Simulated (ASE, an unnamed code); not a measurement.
# Fluorite-type SrCl2, displaced supercell (96 atoms): cost and accuracy of settings, part 2 of 2

Aim: see how far forces, energy, pressure and gap of fluorite-type SrCl2, displaced supercell (96 atoms) move when the settings change, and what each change costs. A setting counts as converged where the r.m.s. difference of forces stays under 1 % of the r.m.s. force.

unnamed code; Kohn-Sham DFT, PBE, PAW (set soft_2), plane waves.

The cell: 32 Sr and 64 Cl. Only the Γ point is sampled, in a cell whose shortest periodic width is 14 Å.

So far. Step 5 (Functional r2SCAN (500 eV)): Forces differ from the reference by 20 meV/Å r.m.s., 6.7 % of their size; the pressure by -0.68 GPa and the gap by +0.59 eV. It took 1.8 min and 7 cycles; the reference's time can't be set against it, since the two runs asked for unlike analyses. Step 6 (Dispersion D4): Forces differ from the reference by 1.4 meV/Å r.m.s., 0.47 % of their size; the pressure by -1.1 GPa.

## Step 8: The reference in detail (continued)

Electrostatic potential energy in the ac plane at fractional y = 0.123, with atoms of Cl within 0.2 Å of it. With pseudopotentials it is smooth inside the atoms' cores, unlike the true potential.

Ten even steps from '0' (-46 eV) to '9' (9 eV), each cell a mean:
```
999999999999999999999999999999999999999
999977899999864579999986568999998535899
998410389999610048999951015999995000499
998300279999741269999962126999997323799
999866899999998899999998789999999989999
999999999999999999999999999999999999999
999999999999999999999999999999999999999
999866799999975689999998789999999766899
998300279999610048999962026999996100489
998411379999731158999961016999997201589
999987899999988899999997779999999878999
999999999999999999999999999999999999999
999999999999999999999999999999999999999
999977899999986789999997679999998657999
999510269999720048999951015999995001699
999510279999720148999961016999996202699
999977899999987789999998789999999878999
999999999999999999999999999999999999999
999999999999999999999999999999999999999
999866799999976579999986457999998767999
998400169999830027999961004899984002699
999510279999841148999974126999995102799
999987899999998899999999899999999878999
999999999999999999999999999999999999999
```
Columns run along a (14.0 Å; values clipped at the 3rd and 97th percentile), rows up along c (14.0 Å). Atoms in or near the plane, at fractional coordinates: Cl at (0.13, 0.12), Cl at (0.38, 0.13), Cl at (0.37, 0.37), Cl at (0.13, 0.37), Cl at (0.13, 0.62), Cl at (0.37, 0.62), Cl at (0.37, 0.88), Cl at (0.12, 0.86), Cl at (0.63, 0.13), Cl at (0.87, 0.12), Cl at (0.88, 0.37), Cl at (0.62, 0.37), Cl at (0.62, 0.62), Cl at (0.88, 0.62) and more.

ELF in the ac plane at fractional y = 0.123, with atoms of Cl within 0.2 Å of it. It is the smooth field of the valence electrons, not physical close to the nuclei.

Values, 13 rows by 16 columns, each cell a mean:
```
0.10 0.47 0.50 0.17 0.20 0.62 0.62 0.23 0.16 0.58 0.60 0.23 0.17 0.61 0.66 0.33
0.36 0.78 0.73 0.52 0.41 0.76 0.73 0.50 0.41 0.77 0.73 0.53 0.35 0.80 0.69 0.58
0.22 0.70 0.71 0.33 0.16 0.58 0.60 0.22 0.21 0.65 0.67 0.27 0.12 0.54 0.60 0.24
0.06 0.32 0.36 0.12 0.08 0.38 0.40 0.12 0.06 0.29 0.32 0.09 0.05 0.33 0.40 0.15
0.33 0.79 0.74 0.52 0.38 0.78 0.74 0.50 0.36 0.80 0.79 0.49 0.30 0.81 0.71 0.59
0.22 0.76 0.78 0.40 0.28 0.77 0.77 0.35 0.31 0.79 0.79 0.40 0.20 0.75 0.78 0.43
0.03 0.19 0.24 0.06 0.03 0.21 0.22 0.04 0.04 0.24 0.25 0.05 0.03 0.22 0.26 0.06
0.25 0.79 0.79 0.47 0.30 0.79 0.79 0.39 0.33 0.79 0.79 0.41 0.30 0.80 0.78 0.48
0.30 0.80 0.74 0.54 0.35 0.78 0.76 0.46 0.38 0.78 0.76 0.47 0.32 0.80 0.76 0.51
0.05 0.27 0.32 0.11 0.05 0.29 0.31 0.08 0.06 0.29 0.31 0.08 0.04 0.25 0.29 0.08
0.20 0.70 0.74 0.39 0.18 0.70 0.75 0.39 0.23 0.74 0.77 0.42 0.22 0.73 0.74 0.33
0.33 0.80 0.70 0.60 0.31 0.80 0.71 0.58 0.32 0.79 0.72 0.54 0.37 0.78 0.74 0.53
0.08 0.43 0.50 0.21 0.07 0.38 0.44 0.17 0.07 0.36 0.41 0.15 0.11 0.42 0.44 0.15
```
Columns run along a (14.0 Å), rows up along c (14.0 Å). Atoms in or near the plane, at fractional coordinates: Cl at (0.13, 0.12), Cl at (0.38, 0.13), Cl at (0.37, 0.37), Cl at (0.13, 0.37), Cl at (0.13, 0.62), Cl at (0.37, 0.62), Cl at (0.37, 0.88), Cl at (0.12, 0.86), Cl at (0.63, 0.13), Cl at (0.87, 0.12), Cl at (0.88, 0.37), Cl at (0.62, 0.37), Cl at (0.62, 0.62), Cl at (0.88, 0.62) and more.

Mean Löwdin charges: Cl -0.73, Sr +1.65 e (they miss 0.80 % of the electrons, so they add up to more than the cell's charge).

## Step 9: Distances and neighbours

Bonds and neighbours are counted at the geometry of the runs.

Density 3.10 g/cm³, 28.30 Å³ an atom.

g(r), total and by pair (bins of 0.2 Å):

```
r (Å)  total  Cl-Cl  Cl-Sr  Sr-Sr
 2.70   0.15   0.00   0.34   0.00
 2.90   2.69   0.00   6.07   0.00
 3.10   3.47   0.00   7.79   0.00
 3.30   0.90   1.42   0.60   0.00
 3.50   2.67   6.00   0.00   0.00
 3.70   0.40   0.91   0.00   0.00
 3.90   0.00   0.00   0.00   0.00
 4.10   0.00   0.00   0.00   0.00
 4.30   0.00   0.00   0.00   0.00
 4.50   0.00   0.00   0.00   0.00
 4.70   0.56   0.77   0.00   1.97
 4.90   3.61   5.50   0.00  10.46
 5.10   1.36   2.04   0.00   4.03
 5.30   0.03   0.02   0.00   0.23
 5.50   0.22   0.00   0.50   0.00
 5.70   2.94   0.02   6.60   0.00
 5.90   2.69   1.24   4.82   0.00
 6.10   1.09   2.25   0.20   0.00
 6.30   0.08   0.19   0.00   0.00
 6.50   0.00   0.00   0.00   0.00
 6.70   0.05   0.06   0.00   0.18
 6.90   0.80   1.20   0.00   2.38
 7.10   0.54   0.80   0.00   1.60
 7.30   0.09   0.02   0.18   0.00
 7.50   1.48   0.07   3.26   0.00
 7.70   2.96   3.29   3.36   0.00
 7.90   1.52   3.20   0.21   0.00
```

Bonds by pair of elements; cutoffs follow the first minimum of g(r), held within bounds set by covalent radii, and pairs that aren't listed don't count as bonded:

| pair A-B | cutoff (Å) | bonds | mean length (Å) | spread (Å) | shortest (Å) | B about A | A about B |
| --- | --- | --- | --- | --- | --- | --- | --- |
| Cl-Sr | 3.62 | 256 | 3.02 | 0.103 | 2.73 | 4 | 8 |

How many atoms have how many bonded neighbours:

```csv
element,mean,4,8
Cl,4,64,0
Sr,8,0,32
```

For some of the pairs, g(r) has its first main peak near 3.48 Å (Cl-Cl), 3.02 Å (Cl-Sr) and 4.93 Å (Sr-Sr). With the cutoffs above, all Cl atoms have 4 and all Sr atoms have 8 bonded neighbours.

A closer look about Sr13, which bears the longest force: 10 atoms, nearest first, numbered in the order of the input, with positions taken from that point.

| atom | x | y | z | distance (Å) | bonds | Löwdin charge (e) | Fx | Fy | Fz (eV/Å) |
| --- | --- | --- | --- | --- | --- | --- | --- | --- | --- |
| Sr13 | 0.00 | 0.00 | 0.00 | 0.00 | 8 | 1.66 | 0.62 | -0.38 | -1.13 |
| Cl66 | -1.57 | 1.62 | 1.52 | 2.72 | 4 | -0.72 | -0.68 | 0.38 | 0.47 |
| Cl95 | -1.72 | -1.77 | 1.41 | 2.85 | 4 | -0.73 | 0.00 | -0.16 | 0.53 |
| Cl14 | 1.82 | 1.68 | 1.52 | 2.91 | 4 | -0.73 | 0.18 | -0.07 | -0.11 |
| Cl45 | 1.73 | -1.89 | 1.59 | 3.02 | 4 | -0.73 | 0.39 | 0.34 | -0.29 |
| Cl56 | -1.67 | 1.58 | -1.96 | 3.02 | 4 | -0.73 | -0.07 | 0.04 | 0.03 |
| Cl75 | -1.68 | -2.01 | -1.91 | 3.24 | 4 | -0.73 | 0.19 | 0.38 | -0.39 |
| Cl12 | 1.87 | 1.70 | -2.03 | 3.24 | 4 | -0.73 | -0.15 | -0.09 | 0.16 |
| Cl29 | 1.94 | -1.81 | -1.95 | 3.30 | 4 | -0.74 | -0.28 | -0.02 | 0.11 |
| Sr16 | 0.08 | 3.32 | 3.30 | 4.68 | 8 | 1.65 | -0.11 | 0.21 | 0.08 |

The column of bonds counts only the pairs Cl-Sr within 3.62 Å; other neighbours, such as metal atoms beside each other in a compound, aren't counted, and periodic images can show an atom twice.

## Step 10: Summary of results

```yaml
free_energy_per_atom: -1903.5441 eV/atom
density: 3.101 g/cm³
pressure: 1.513 GPa
r_m_s_force_component: 0.3036 eV/Å
spacing_of_highest_filled_and_lowest_empty_level: 4.995 eV
wall_time_of_the_5_dft_runs: 5 min
```

Tightening the reference moves its forces by 0.0092 % with a cutoff of 500 eV, within the tolerance. No finished run tests a denser k-mesh on its own, so convergence there is open. Of the other numerical variants, cutoff 350 eV (0.11 %) stays within 1 % of the reference. Among the changes of functional, dispersion, potentials or spin set against this reference, functional r2SCAN (500 eV) moves the forces most, by 20 meV/Å r.m.s. (6.7 %).

The highest filled and lowest empty levels differ by 5.00 eV at Γ alone; the mesh holds the band edges only if they fold onto it, so the gap at this level can be narrower or closed, while semilocal functionals tend to narrow gaps against experiment. With the cutoffs above, all Cl atoms have 4 and all Sr atoms have 8 bonded neighbours.

Caveats: The geometry starts from published positions, was displaced at random and isn't relaxed at this level: its force components are 0.30 eV/Å r.m.s. The pressure of 1.5 GPa belongs to a cell and atoms that aren't relaxed at this level.

Measured cost of this study's runs, whether or not they are used above (SrCl2, 96 atoms), on shared hosts:

| program | run | level | k-mesh | cutoff | hardware | wall time |
| --- | --- | --- | --- | --- | --- | --- |
| ASE | building the cell | – | – | – | 1 thread of Intel Xeon at 2.80GHz (Skylake/Cascade Lake) | 1.8 s |
| unnamed code | SCF and DOS | PBE | 1×1×1 | 420 eV | 4 threads of Arm Neoverse V2 | 51 s |
| unnamed code | SCF and DOS | PBE | 1×1×1 | 500 eV | 4 threads of Arm Neoverse V2 | 61 s |
| unnamed code | SCF and DOS | PBE | 1×1×1 | 350 eV | 4 threads of Arm Neoverse V2 | 36 s |
| unnamed code | SCF and DOS | r2SCAN | 1×1×1 | 500 eV | 4 threads of Arm Neoverse V2 | 1.8 min |
| unnamed code | SCF and DOS | PBE+D4 | 1×1×1 | 420 eV | 4 threads of Arm Neoverse V2 | 45 s |

[Logs are printed without paths, hosts, clocks, repeated set-up lines and the standing remarks that a program may print on its own settings, such as how far it seeks lower states.]

[Hosts, paths, dates, database ids (printed as entryN), source tags and the programs' standing remarks are cut or masked in the printed files.]
